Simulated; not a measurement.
# The substitutional impurity K_Zn in ZnS (F-43m) at charge +1

Wanted: the geometry of K_Zn at charge +1 in ZnS (F-43m), and the states that it brings. We take a cell of 54 host atoms with 1 Zn taken out and 1 K put in.

Main program and level: unnamed code; plane-wave PAW DFT, r2SCAN; relaxation and single points of a defect supercell at fixed charge in a uniform background.

## 1. Starting point

The cell holds 54 atoms: 26 Zn, 27 S and 1 K. Its edges and angles: a = 11.435 Å, b = 11.435 Å, c = 11.435 Å, α = 60.0°, β = 60.0°, γ = 60.0°. It derives from ZnS (space group F-43m). Nearest the centre at fractional (0.667, 0.333, 0.667): K47 at 0.00 Å, S22 at 2.33 Å, S40 at 2.33 Å, S24 at 2.33 Å, S28 at 2.33 Å, Zn11 at 3.81 Å, Zn51 at 3.81 Å, Zn43 at 3.81 Å. The cell carries charge +1.

The host's dielectric constants go in as inputs: 6.09 for the electrons alone, 9.21 with the ions, computed on the host (DFPT, PBEsol, on the r2SCAN cell), and a cell off the functional's own equilibrium shifts the ionic part.

The cell's shortest repeat is 11.4 Å.

## 2. Relaxation, r2SCAN

Random displacements of about 0.05 Å break the site symmetry at the start, so that the relaxation can reach a distorted minimum if there is one. Forces are taken at one point at (¼, ¼, ¼). The cell holds 1 electron fewer than the neutral one, with a uniform background that keeps it neutral on the whole.

A first try with fixed occupations did not converge (80 cycles in all, 2.4 min). This run has a Fermi–Dirac width of 0.01 eV.

Contents of qp1.relax_smeared/input.yaml:

```yaml
crystal:
  lattice:
    - [0.0, 8.08548368, 8.08548368]
    - [8.08548368, 0.0, 8.08548368]
    - [8.08548368, 8.08548368, 0.0]
  atoms:
    - { symbol: Zn, position: [0.0, 0.0, 0.0] }
    - { symbol: S, position: [0.25, 0.25, 0.25] }
    - { symbol: Zn, position: [0.0, 0.0, 0.33333333] }
    - { symbol: S, position: [0.25, 0.25, 0.58333333] }
    - { symbol: Zn, position: [0.0, 0.0, 0.66666667] }
    - { symbol: S, position: [0.25, 0.25, 0.91666667] }
    - { symbol: Zn, position: [0.0, 0.33333333, 0.0] }
    - { symbol: S, position: [0.25, 0.58333333, 0.25] }
    - { symbol: Zn, position: [0.0, 0.33333333, 0.33333333] }
    - { symbol: S, position: [0.25, 0.58333333, 0.58333333] }
    - { symbol: Zn, position: [0.0, 0.33333333, 0.66666667] }
    - { symbol: S, position: [0.25, 0.58333333, 0.91666667] }
    - { symbol: Zn, position: [0.0, 0.66666667, 0.0] }
    - { symbol: S, position: [0.25, 0.91666667, 0.25] }
    - { symbol: Zn, position: [0.0, 0.66666667, 0.33333333] }
    - { symbol: S, position: [0.25, 0.91666667, 0.58333333] }
    - { symbol: Zn, position: [0.0, 0.66666667, 0.66666667] }
    - { symbol: S, position: [0.25, 0.91666667, 0.91666667] }
    - { symbol: Zn, position: [0.33333333, 0.0, 0.0] }
    - { symbol: S, position: [0.58333333, 0.25, 0.25] }
    - { symbol: Zn, position: [0.33333333, 0.0, 0.33333333] }
    - { symbol: S, position: [0.58333333, 0.25, 0.58333333] }
    - { symbol: Zn, position: [0.33333333, 0.0, 0.66666667] }
    - { symbol: S, position: [0.58333333, 0.25, 0.91666667] }
    - { symbol: Zn, position: [0.33333333, 0.33333333, 0.0] }
    - { symbol: S, position: [0.58333333, 0.58333333, 0.25] }
    - { symbol: Zn, position: [0.33333333, 0.33333333, 0.33333333] }
    - { symbol: S, position: [0.58333333, 0.58333333, 0.58333333] }
    - { symbol: Zn, position: [0.33333333, 0.33333333, 0.66666667] }
    - { symbol: S, position: [0.58333333, 0.58333333, 0.91666667] }
    - { symbol: Zn, position: [0.33333333, 0.66666667, 0.0] }
    - { symbol: S, position: [0.58333333, 0.91666667, 0.25] }
    - { symbol: Zn, position: [0.33333333, 0.66666667, 0.33333333] }
    - { symbol: S, position: [0.58333333, 0.91666667, 0.58333333] }
    - { symbol: Zn, position: [0.33333333, 0.66666667, 0.66666667] }
    - { symbol: S, position: [0.58333333, 0.91666667, 0.91666667] }
    - { symbol: Zn, position: [0.66666667, 0.0, 0.0] }
    - { symbol: S, position: [0.91666667, 0.25, 0.25] }
    - { symbol: Zn, position: [0.66666667, 0.0, 0.33333333] }
    - { symbol: S, position: [0.91666667, 0.25, 0.58333333] }
    - { symbol: Zn, position: [0.66666667, 0.0, 0.66666667] }
    - { symbol: S, position: [0.91666667, 0.25, 0.91666667] }
    - { symbol: Zn, position: [0.66666667, 0.33333333, 0.0] }
    - { symbol: S, position: [0.91666667, 0.58333333, 0.25] }
    - { symbol: Zn, position: [0.66666667, 0.33333333, 0.33333333] }
    - { symbol: S, position: [0.91666667, 0.58333333, 0.58333333] }
    - { symbol: K, position: [0.66666667, 0.33333333, 0.66666667] }
    - { symbol: S, position: [0.91666667, 0.58333333, 0.91666667] }
    - { symbol: Zn, position: [0.66666667, 0.66666667, 0.0] }
    - { symbol: S, position: [0.91666667, 0.91666667, 0.25] }
    - { symbol: Zn, position: [0.66666667, 0.66666667, 0.33333333] }
    - { symbol: S, position: [0.91666667, 0.91666667, 0.58333333] }
    - { symbol: Zn, position: [0.66666667, 0.66666667, 0.66666667] }
    - { symbol: S, position: [0.91666667, 0.91666667, 0.91666667] }
  host:
    repeats: [3, 3, 3]
    atoms:
      - { symbol: Zn, position: [0.0, 0.0, 0.0] }
      - { symbol: S, position: [0.75, 0.75, 0.75] }
total_charge: 1
basis:
  ecutwfc: 500
  xc_grid: 2
hamiltonian:
  xc: r2scan
  pseudopotentials: { kind: paw, paw: { folder: soft_1 } }
kpoints:
  mp_grid: { grid: [1, 1, 1], shift: [0.25, 0.25, 0.25] }
scf:
  occupations: { method: fermi_dirac, width: 0.01 }
  max_iter: 80
output:
  forces: true
  charged_corrections:
    epsilon: 6.09
    static_epsilon: 9.21
    defect_position: [0.666667, 0.333333, 0.666667]
relax:
  f_tol: 0.02
  max_steps: 80
  random_displacement: { amplitude: 0.05, seed: 3009 }
checkpoint:
  write: "../qp1.relax_smeared.run"
  compress: false
  write_wavefunctions: true
  write_every: 100000
```

Started as:

```bash
$ dft run input.yaml --threads 4 --pin off --max-ram 15073MiB --backend cpu --events-out ev --progress --plain --runs-dir out
```

Numbers of over 12 decimals in the logs are rounded to 6 here.

What it wrote:

```text
[... repeated set-up lines and file paths are left out, and long positions are rounded to six places ...]
Engine: dft, aarch64-unknown-linux-gnu
Pseudopotentials: kind: paw
Pseudopotential: Zn, paw, valence charge 12, recommended cutoff 500 eV (meta_gga), soft_1/Zn.paw
Pseudopotential: S, paw, valence charge 6, recommended cutoff 500 eV (meta_gga), soft_1/S.paw
Pseudopotential: K, paw, valence charge 9, recommended cutoff 500 eV (meta_gga), soft_1/K.paw
Functional definition: r2SCAN
  parameter k0 = 0.174
  parameter k1 = 0.065
  parameter a1 = 4.9479
  exchange = r2scan_x(k0 = k0, k1 = k1, a1 = a1)
  correlation = r2scan_c
Crystal: 54 atoms, lattice volume = 1057.178 Å³
Basis set: ecut = 500 eV, 26813 PW (Γ), exchange–correlation on 180×180×180 points (8 copies of the dense FFT grid, shifted against one another)
Bands: 295, of which v1, the nominal top of the filled ones, is band 241 counted from 1 (240 counted from 0)
Symmetry: 1 space group operations
k-points: 1
Non-local potential: Zn, projectors of the file, l = 0: 2, l = 1: 2, l = 2: 3, l = 3: 1
Non-local potential: S, projectors of the file, l = 0: 2, l = 1: 2, l = 2: 1
Non-local potential: K, projectors of the file, l = 0: 3, l = 1: 2, l = 2: 2
PAW form: soft (Blöchl's): semilocal exchange-correlation on the pseudo side does not see the compensation charge
PAW frozen core: Zn, regenerated for the run's functional (the file was generated under x = pbe(κ = 0.804, μ = 0.219515), c = pbe(β = 0.066725))
PAW frozen core: S, regenerated for the run's functional (the file was generated under x = pbe(κ = 0.804, μ = 0.219515), c = pbe(β = 0.066725))
PAW frozen core: K, regenerated for the run's functional (the file was generated under x = pbe(κ = 0.804, μ = 0.219515), c = pbe(β = 0.066725))
PAW one-centre angular grid: Zn, 590 points (default); XC on 160 Gauss nodes
PAW one-centre angular grid: S, 302 points (default); XC on 160 Gauss nodes
PAW one-centre angular grid: K, 302 points (default); XC on 160 Gauss nodes
Initial density: superposition of atomic densities (chi_scale 0.1, normalization cell, long waves kept (reshape's long-wave potential 0.08 eV rms))
Initial wavefunctions: pseudopotential atomic-orbital guess
Functional: x = r2scan, c = r2scan; τ floored in thin density (d = 2e-4 eV/Å³)
SCF iter   1: F=—  HF=-112522.551417 eV  |F-HF|=—  |Δ(HF+E_count)|=         —  Δρ=6.09e-2  dr2=3.33e1  dr2_τ=6.57e-1  ethr=3.10e-3  ⟨swp⟩=8.0  Hψ=1515  notcnv=0  defer=20
preconditioner: auto → Resta (q_TF=auto, 2.394 Å⁻¹)  ε∞=5.5  [insulator: Δε(μ)=0.030 eV  Ē_g=11.831 eV  σ=0.010 eV  W_gap=0.64  n_scr=258 (ndim 8)  ℏωp=25.0 eV  f_vac=0.000  D(μ)=59.41/eV (n_scr^D=560)  ε∞_Penn≈5.5]
SCF iter   2: F=—  HF=-112516.690201 eV  |F-HF|=—  |Δ(HF+E_count)|=    5.86e0  Δρ=1.94e-2  dr2=6.15e0  dr2_τ=9.02e-2  ethr=3.10e-3  ⟨swp⟩=3.0  Hψ=587  notcnv=0  defer=49
SCF iter   3: F=—  HF=-112516.386142 eV  |F-HF|=—  |Δ(HF+E_count)|=   3.04e-1  Δρ=1.46e-2  dr2=2.12e0  dr2_τ=2.58e-2  ethr=1.28e-3  ⟨swp⟩=3.0  Hψ=565  notcnv=0  defer=44
SCF iter   4: F=—  HF=-112516.115939 eV  |F-HF|=—  |Δ(HF+E_count)|=   2.70e-1  Δρ=7.22e-3  dr2=1.00e0  dr2_τ=1.03e-2  ethr=4.39e-4  ⟨swp⟩=4.0  Hψ=514  notcnv=0  defer=44
SCF iter   5: F=—  HF=-112516.250281 eV  |F-HF|=—  |Δ(HF+E_count)|=   1.34e-1  Δρ=6.14e-3  dr2=1.12e0  dr2_τ=4.03e-2  ethr=2.08e-4  ⟨swp⟩=3.0  Hψ=596  notcnv=0  defer=44
SCF iter   6: F=—  HF=-112516.209628 eV  |F-HF|=—  |Δ(HF+E_count)|=   4.07e-2  Δρ=4.89e-3  dr2=7.92e-1  dr2_τ=4.49e-3  ethr=2.08e-4  ⟨swp⟩=1.0  Hψ=251  notcnv=0  defer=44
SCF iter   7: F=—  HF=-112516.153490 eV  |F-HF|=—  |Δ(HF+E_count)|=   5.61e-2  Δρ=3.73e-3  dr2=4.40e-1  dr2_τ=3.19e-3  ethr=1.64e-4  ⟨swp⟩=2.0  Hψ=262  notcnv=0  defer=44
SCF iter   8: F=—  HF=-112516.118461 eV  |F-HF|=—  |Δ(HF+E_count)|=   3.50e-2  Δρ=1.92e-3  dr2=1.41e-1  dr2_τ=1.31e-3  ethr=9.13e-5  ⟨swp⟩=2.0  Hψ=254  notcnv=0  defer=44
SCF iter   9: F=—  HF=-112516.107773 eV  |F-HF|=—  |Δ(HF+E_count)|=   1.07e-2  Δρ=7.67e-4  dr2=1.14e-2  dr2_τ=3.14e-4  ethr=2.92e-5  ⟨swp⟩=5.0  Hψ=288  notcnv=0  defer=44
SCF iter  10: F=—  HF=-112516.107360 eV  |F-HF|=—  |Δ(HF+E_count)|=   4.13e-4  Δρ=3.77e-4  dr2=3.76e-3  dr2_τ=1.00e-4  ethr=2.37e-6  ⟨swp⟩=2.0  Hψ=341  notcnv=0  defer=44
SCF iter  11: F=—  HF=-112516.108109 eV  |F-HF|=—  |Δ(HF+E_count)|=   7.49e-4  Δρ=4.00e-4  dr2=4.73e-3  dr2_τ=9.10e-5  ethr=7.80e-7  ⟨swp⟩=2.0  Hψ=489  notcnv=0  defer=44
SCF iter  12: F=—  HF=-112516.107889 eV  |F-HF|=—  |Δ(HF+E_count)|=   2.20e-4  Δρ=2.03e-4  dr2=1.48e-3  dr2_τ=6.74e-6  ethr=7.80e-7  ⟨swp⟩=1.0  Hψ=251  notcnv=0  defer=44
SCF iter  13: F=—  HF=-112516.107809 eV  |F-HF|=—  |Δ(HF+E_count)|=   8.04e-5  Δρ=7.56e-5  dr2=1.10e-4  dr2_τ=2.10e-6  ethr=3.08e-7  ⟨swp⟩=2.0  Hψ=252  notcnv=0  defer=44
SCF iter  14: F=—  HF=-112516.107793 eV  |F-HF|=—  |Δ(HF+E_count)|=   1.58e-5  Δρ=2.71e-5  dr2=3.85e-5  dr2_τ=3.15e-7  ethr=2.28e-8  ⟨swp⟩=2.0  Hψ=461  notcnv=0  defer=44
SCF iter  15: F=—  HF=-112516.107791 eV  |F-HF|=—  |Δ(HF+E_count)|=   1.82e-6  Δρ=2.72e-5  dr2=2.09e-5  dr2_τ=2.59e-7  ethr=7.98e-9  ⟨swp⟩=3.0  Hψ=495  notcnv=0  defer=44
SCF iter  16: F=-112516.107784 eV  HF=-112516.107790 eV  |F-HF|=6.82e-6  |Δ(HF+E_count)|=   8.66e-7  Δρ=1.62e-5  dr2=7.57e-6  dr2_τ=1.53e-7  ethr=2.07e-9  ⟨swp⟩=3.0  Hψ=1031  notcnv=0
SCF 1 converged in 16 iterations: F = -112516.107784 eV  dr2 = 7.57e-6
  greatest PAW one-centre occupation: 0.992 electrons in one spin orbital (limit 2), on the K atom at site 46 (counted from 0), in its partial waves of l = 0
relax step   1: F+E_penalty+E_count = -112516.10778357 eV  Δ(F+E_penalty+E_count) = +0.000e0 eV  max|allowed force component| = 3.644e0 eV/Å  Δτ_max = 0.0000 Å  (16 SCF iters, dr2 threshold 1.00e-5 eV, accepted)
[... the SCF cycles and remarks between the steps are left out from here to the last step ...]
relax step   2: F+E_penalty+E_count = -112519.12106079 eV  Δ(F+E_penalty+E_count) = -3.013e0 eV  max|allowed force component| = 1.855e0 eV/Å  Δτ_max = 0.1949 Å  (10 SCF iters, dr2 threshold 1.00e-4 eV, accepted)
relax step   3: F+E_penalty+E_count = -112520.42562329 eV  Δ(F+E_penalty+E_count) = -1.305e0 eV  max|allowed force component| = 4.973e-1 eV/Å  Δτ_max = 0.1949 Å  (12 SCF iters, dr2 threshold 1.00e-4 eV, accepted)
relax step   4: F+E_penalty+E_count = -112520.65866977 eV  Δ(F+E_penalty+E_count) = -2.330e-1 eV  max|allowed force component| = 1.066e-1 eV/Å  Δτ_max = 0.2000 Å  (15 SCF iters, dr2 threshold 1.78e-5 eV, accepted)
[...]
relax step  10: F+E_penalty+E_count = -112520.99962738 eV  Δ(F+E_penalty+E_count) = -9.472e-2 eV  max|allowed force component| = 2.046e-1 eV/Å  Δτ_max = 0.1909 Å  (7 SCF iters, dr2 threshold 2.38e-5 eV, accepted)
relax step  11: F+E_penalty+E_count = -112521.09917527 eV  Δ(F+E_penalty+E_count) = -9.955e-2 eV  max|allowed force component| = 2.244e-1 eV/Å  Δτ_max = 0.1951 Å  (7 SCF iters, dr2 threshold 4.18e-5 eV, accepted)
relax step  12: F+E_penalty+E_count = -112521.14148761 eV  Δ(F+E_penalty+E_count) = -4.231e-2 eV  max|allowed force component| = 2.228e-1 eV/Å  Δτ_max = 0.1695 Å  (6 SCF iters, dr2 threshold 5.04e-5 eV, accepted)
relax step  13: F+E_penalty+E_count = -112521.17075088 eV  Δ(F+E_penalty+E_count) = -2.926e-2 eV  max|allowed force component| = 1.332e-1 eV/Å  Δτ_max = 0.0634 Å  (6 SCF iters, dr2 threshold 4.89e-5 eV, accepted)
relax step  14: F+E_penalty+E_count = -112521.18253577 eV  Δ(F+E_penalty+E_count) = -1.178e-2 eV  max|allowed force component| = 2.675e-2 eV/Å  Δτ_max = 0.0286 Å  (6 SCF iters, dr2 threshold 6.34e-6 eV, accepted)
relax step  15: F+E_penalty+E_count = -112521.17983651 eV  Δ(F+E_penalty+E_count) = +2.699e-3 eV  max|allowed force component| = 4.219e-2 eV/Å  Δτ_max = 0.0231 Å  (7 SCF iters, rejected (line search))
SCF iter   1: F=—  HF=-112521.164922 eV  |F-HF|=—  |Δ(HF+E_count)|=         —  Δρ=8.44e-4  dr2=5.18e-3  dr2_τ=3.46e-2  ethr=1.13e-5  ⟨swp⟩=7.0  Hψ=980  notcnv=0  defer=50
SCF iter   2: F=—  HF=-112521.182519 eV  |F-HF|=—  |Δ(HF+E_count)|=   1.76e-2  Δρ=4.47e-4  dr2=1.16e-3  dr2_τ=3.63e-5  ethr=1.07e-6  ⟨swp⟩=3.0  Hψ=587  notcnv=0  defer=50
SCF iter   3: F=—  HF=-112521.182554 eV  |F-HF|=—  |Δ(HF+E_count)|=   3.46e-5  Δρ=1.27e-4  dr2=1.03e-4  dr2_τ=8.22e-6  ethr=2.40e-7  ⟨swp⟩=2.0  Hψ=481  notcnv=0  defer=50
SCF iter   4: F=—  HF=-112521.182615 eV  |F-HF|=—  |Δ(HF+E_count)|=   6.15e-5  Δρ=5.54e-5  dr2=2.16e-5  dr2_τ=5.42e-7  ethr=2.13e-8  ⟨swp⟩=2.0  Hψ=486  notcnv=0  defer=50
SCF iter   5: F=—  HF=-112521.183267 eV  |F-HF|=—  |Δ(HF+E_count)|=   6.52e-4  Δρ=2.20e-5  dr2=4.81e-6  dr2_τ=1.59e-7  ethr=4.48e-9  ⟨swp⟩=2.0  Hψ=455  notcnv=0  defer=50
SCF iter   6: F=—  HF=-112521.183267 eV  |F-HF|=—  |Δ(HF+E_count)|=   1.37e-7  Δρ=6.53e-6  dr2=6.49e-7  dr2_τ=1.11e-8  ethr=9.99e-10  ⟨swp⟩=2.0  Hψ=484  notcnv=0  defer=50
SCF iter   7: F=-112521.183267 eV  HF=-112521.183267 eV  |F-HF|=1.29e-8  |Δ(HF+E_count)|=   2.07e-7  Δρ=1.69e-6  dr2=3.92e-8  dr2_τ=1.31e-9  ethr=2.07e-11  ⟨swp⟩=3.0  Hψ=1263  notcnv=0
SCF 16 converged in 7 iterations: F = -112521.183267 eV  dr2 = 3.92e-8
relax step  16: F+E_penalty+E_count = -112521.18326742 eV  Δ(F+E_penalty+E_count) = -7.316e-4 eV  max|allowed force component| = 1.316e-2 eV/Å  Δτ_max = 0.0112 Å  (7 SCF iters, accepted)
NSCF: frozen V_eff on 1 k-points
the band table was solved once a step of the walk had ended and its energy, with any forces and stress, was formed, with the checks that follow a solve (1208 applications of the Hamiltonian). They found nothing against the state; [...]
iter 1 solved again at ethr=8.11e-12 eV; its pass at ethr=3.10e-3 eV (dr2=3.91e-8 eV) is discarded
SCF iter   1: F=—  HF=-112521.183267 eV  |F-HF|=—  |Δ(HF+E_count)|=         —  Δρ=1.69e-6  dr2=3.91e-8  dr2_τ=1.31e-9  ethr=8.11e-12  ⟨swp⟩=1.0  Hψ=821  notcnv=0
SCF iter   2: F=-112521.183267 eV  HF=-112521.183267 eV  |F-HF|=1.24e-9  |Δ(HF+E_count)|=  2.76e-10  Δρ=8.62e-7  dr2=1.34e-8  dr2_τ=2.07e-10  ethr=8.11e-12  ⟨swp⟩=4.0  Hψ=781  notcnv=0
SCF 17 converged in 2 iterations: F = -112521.183267 eV  dr2 = 1.34e-8
NSCF: frozen V_eff on 1 k-points
the band table was solved once a step of the walk had ended and its energy, with any forces and stress, was formed, with the checks that follow a solve (913 applications of the Hamiltonian). They found nothing against the state; [...]
SCF converged after 2 iterations
Free energy (F): -112521.183267 eV
Harris-Foulkes:  -112521.183267 eV  (|F-HF|=1.24e-9)
Internal energy: -112521.183267 eV  (E = F + TS)
E sigma→0 (E₀):  -112521.183267 eV
Fermi energy:    6.282059 eV
--- Per-component energies (eV) ---
  E_band       = -103.078550
  E_kinetic    = 6907.853887
  E_local      = -59952.045836  (includes V_loc(G=0)·N_el)
  E_nonlocal   = 22422.511957
  E_hartree    = 22942.007850
  E_xc         = -4214.302563
  E_vxc        = -3918.750094  (∫ρ·V_xc dr)
  E_paw        = -67269.941154  (= ΣΔE_a)
  E_vpaw       = -11638.619807  (= ΣTr[D̂ρ^β])
  E_aug_tail   = 0.001901  (compensation charges beyond the density's cutoff)
  E_vtau       = 191.955326  (kinetic-family band-sum trace: ∫τ·v_τ [+ j·A + Jᵃ·Aᵃ] dr)
  E_ewald      = -33349.361385
  E_core_change = -7.907925  (= ΣΔE_core)
  E_smearing   = -0.000000  (= −TS)
  E_closure    = -0.000000  (closes the sum)
  E_deformation_potential = 12.069914  (in the stress; not in F)
  Σ components = -112521.183267   (vs F -112521.183267, Δ=0.00e0)
--- Forces (eV/Å), atoms counted from 1 ---
  atom   1  Zn    -0.00239649    -0.00597558    -0.00210469
  atom   2  S      0.00598121     0.01315644     0.00664974
  [... 8 atoms left out ...]
  atom  11  Zn     0.00663022     0.00811073    -0.00342202
  [... 10 atoms left out ...]
  atom  22  S     -0.00287841    -0.00523299    -0.00226954
  [... 1 atom left out ...]
  atom  24  S      0.00469937    -0.00881935    -0.00446870
  atom  25  Zn    -0.00064950    -0.00638843     0.00191614
  [... 2 atoms left out ...]
  atom  28  S      0.00198907    -0.00576635     0.00249463
  [... 6 atoms left out ...]
  atom  35  Zn     0.00169157    -0.00049307    -0.00062626
  [... 4 atoms left out ...]
  atom  40  S     -0.00163447    -0.01294359     0.00174806
  [... 2 atoms left out ...]
  atom  43  Zn    -0.00369373     0.00866686     0.00770023
  [... 3 atoms left out ...]
  atom  47  K     -0.00106141     0.00661639     0.00160937
  [... 5 atoms left out ...]
  atom  53  Zn     0.00287926    -0.00295423     0.00211996
  [... 1 atom left out ...]
  max |Σ_I F_I| component: 7.20e-4 eV/Å
--- Charged-cell corrections in eV (Makov–Payne, q = +1.000 e, ε = 9.210) ---
  F (periodic)     = -112521.183267  (uncorrected; the corrections below are reported, never added to it)
  E_corr1          = +0.221642  (monopole, q²α_M/2εL)
  F Makov-Payne    = -112520.961625  (F + E_corr1; no measured alignment; for a localised charge, not one spread in a band: unchecked)
  no potential alignment in this run, which stands beside a crystal: run the host's input off dft write-host-input, and read the two finished runs by dft place-levels (neither reads a slab, a wire or a sheet, whose cell leaves a vacuum)
--- Band table (eV) ---
  k-point 0: bands = ["-24.4884", "-8.4088", "-7.8642", "-7.8297", [... 287 left out ...] "12.8598", "12.8958", "12.9993", "13.0480"]
--- Relaxed structure (16 steps of the walk, 15 accepted, 0 SCFs on fresh bases) ---
  F+E_penalty+E_count = -112521.18326742 eV   max|allowed force component| = 1.316e-2 eV/Å
  atoms:
    - { symbol: Zn, position: [-0.008307, 0.006566, -0.007569] }
    - { symbol: S, position: [0.265695, 0.234267, 0.266316] }
    [... 8 atoms left out ...]
    - { symbol: Zn, position: [0.023497, 0.340106, 0.644627] }
    [... 10 atoms left out ...]
    - { symbol: S, position: [0.591079, 0.249979, 0.591832] }
    [... 1 atom left out ...]
    - { symbol: S, position: [0.499546, 0.233905, 1.033173] }
    - { symbol: Zn, position: [0.298136, 0.362565, -0.024963] }
    [... 2 atoms left out ...]
    - { symbol: S, position: [0.590697, 0.567911, 0.591449] }
    [... 6 atoms left out ...]
    - { symbol: Zn, position: [0.347428, 0.654267, 0.663622] }
    [... 4 atoms left out ...]
    - { symbol: S, position: [1.032516, 0.233883, 0.500255] }
    [... 2 atoms left out ...]
    - { symbol: Zn, position: [0.643778, 0.340157, 0.024299] }
    [... 3 atoms left out ...]
    - { symbol: K, position: [0.733878, 0.265964, 0.734707] }
    [... 5 atoms left out ...]
    - { symbol: Zn, position: [0.664638, 0.662993, 0.665339] }
    [... 1 atom left out ...]
```

Elapsed: 10 min, on 4 threads of Arm Neoverse V1, shared host; peak memory 2.9 GiB; 40 min of CPU time.

The steps of the relaxation:

```csv
step,energy less that of the first step (eV),largest force component (eV/Å)
1,0.0000,3.6443
2,-3.0133,1.8550
3,-4.3178,0.4973
4,-4.5509,0.1066
5,-4.5972,0.0750
6,-4.6405,0.0813
7,-4.6698,0.0977
8,-4.7167,0.1232
9,-4.7971,0.1543
10,-4.8918,0.2046
11,-4.9914,0.2244
12,-5.0337,0.2228
13,-5.0630,0.1332
14,-5.0748,0.0267
15,-5.0721,0.0422
16,-5.0755,0.0132
```

Relaxation step 15 was tried and not accepted.

The atoms that moved most (Å, from the sites as typed, ahead of the random displacement, the mean shift of all atoms taken out):

```csv
atom,dx,dy,dz,length
S40,-0.802,0.260,0.813,1.171
S24,0.812,0.259,-0.801,1.170
K47,0.005,1.088,0.005,1.088
Zn9,-0.041,-0.492,0.034,0.495
Zn25,0.035,-0.492,-0.042,0.495
S54,0.073,-0.307,0.072,0.324
S42,-0.074,-0.303,-0.075,0.321
Zn7,-0.060,-0.296,-0.060,0.308
```

The largest force component ends at 0.0132 eV/Å, within the tolerance of 0.02 eV/Å. The energy fell by 5.08 eV, counted from the randomly displaced start.

Neighbours of K47 at the end:

```csv
atom,distance (Å)
S22,2.938
S28,2.942
S24,3.090
S40,3.092
S42,3.200
S54,3.207
Zn43,3.357
Zn11,3.357
Zn37,3.368
Zn5,3.368
```

(Part 1 of 2 ends here.)

[Logs are printed without paths, hosts, clocks, repeated set-up lines and the standing remarks that a program may print on its own settings, such as how far it seeks lower states.]

[Hosts, paths, dates, database ids (printed as entryN), source tags and the programs' standing remarks are cut or masked in the printed files.]

[A defect's name tells the site on which it was built; relaxed atoms can leave that site.]

[For some hosts the program warned that the k-mesh of the response run may be too coarse for force constants and the static dielectric constant; such warnings are not shown here.]
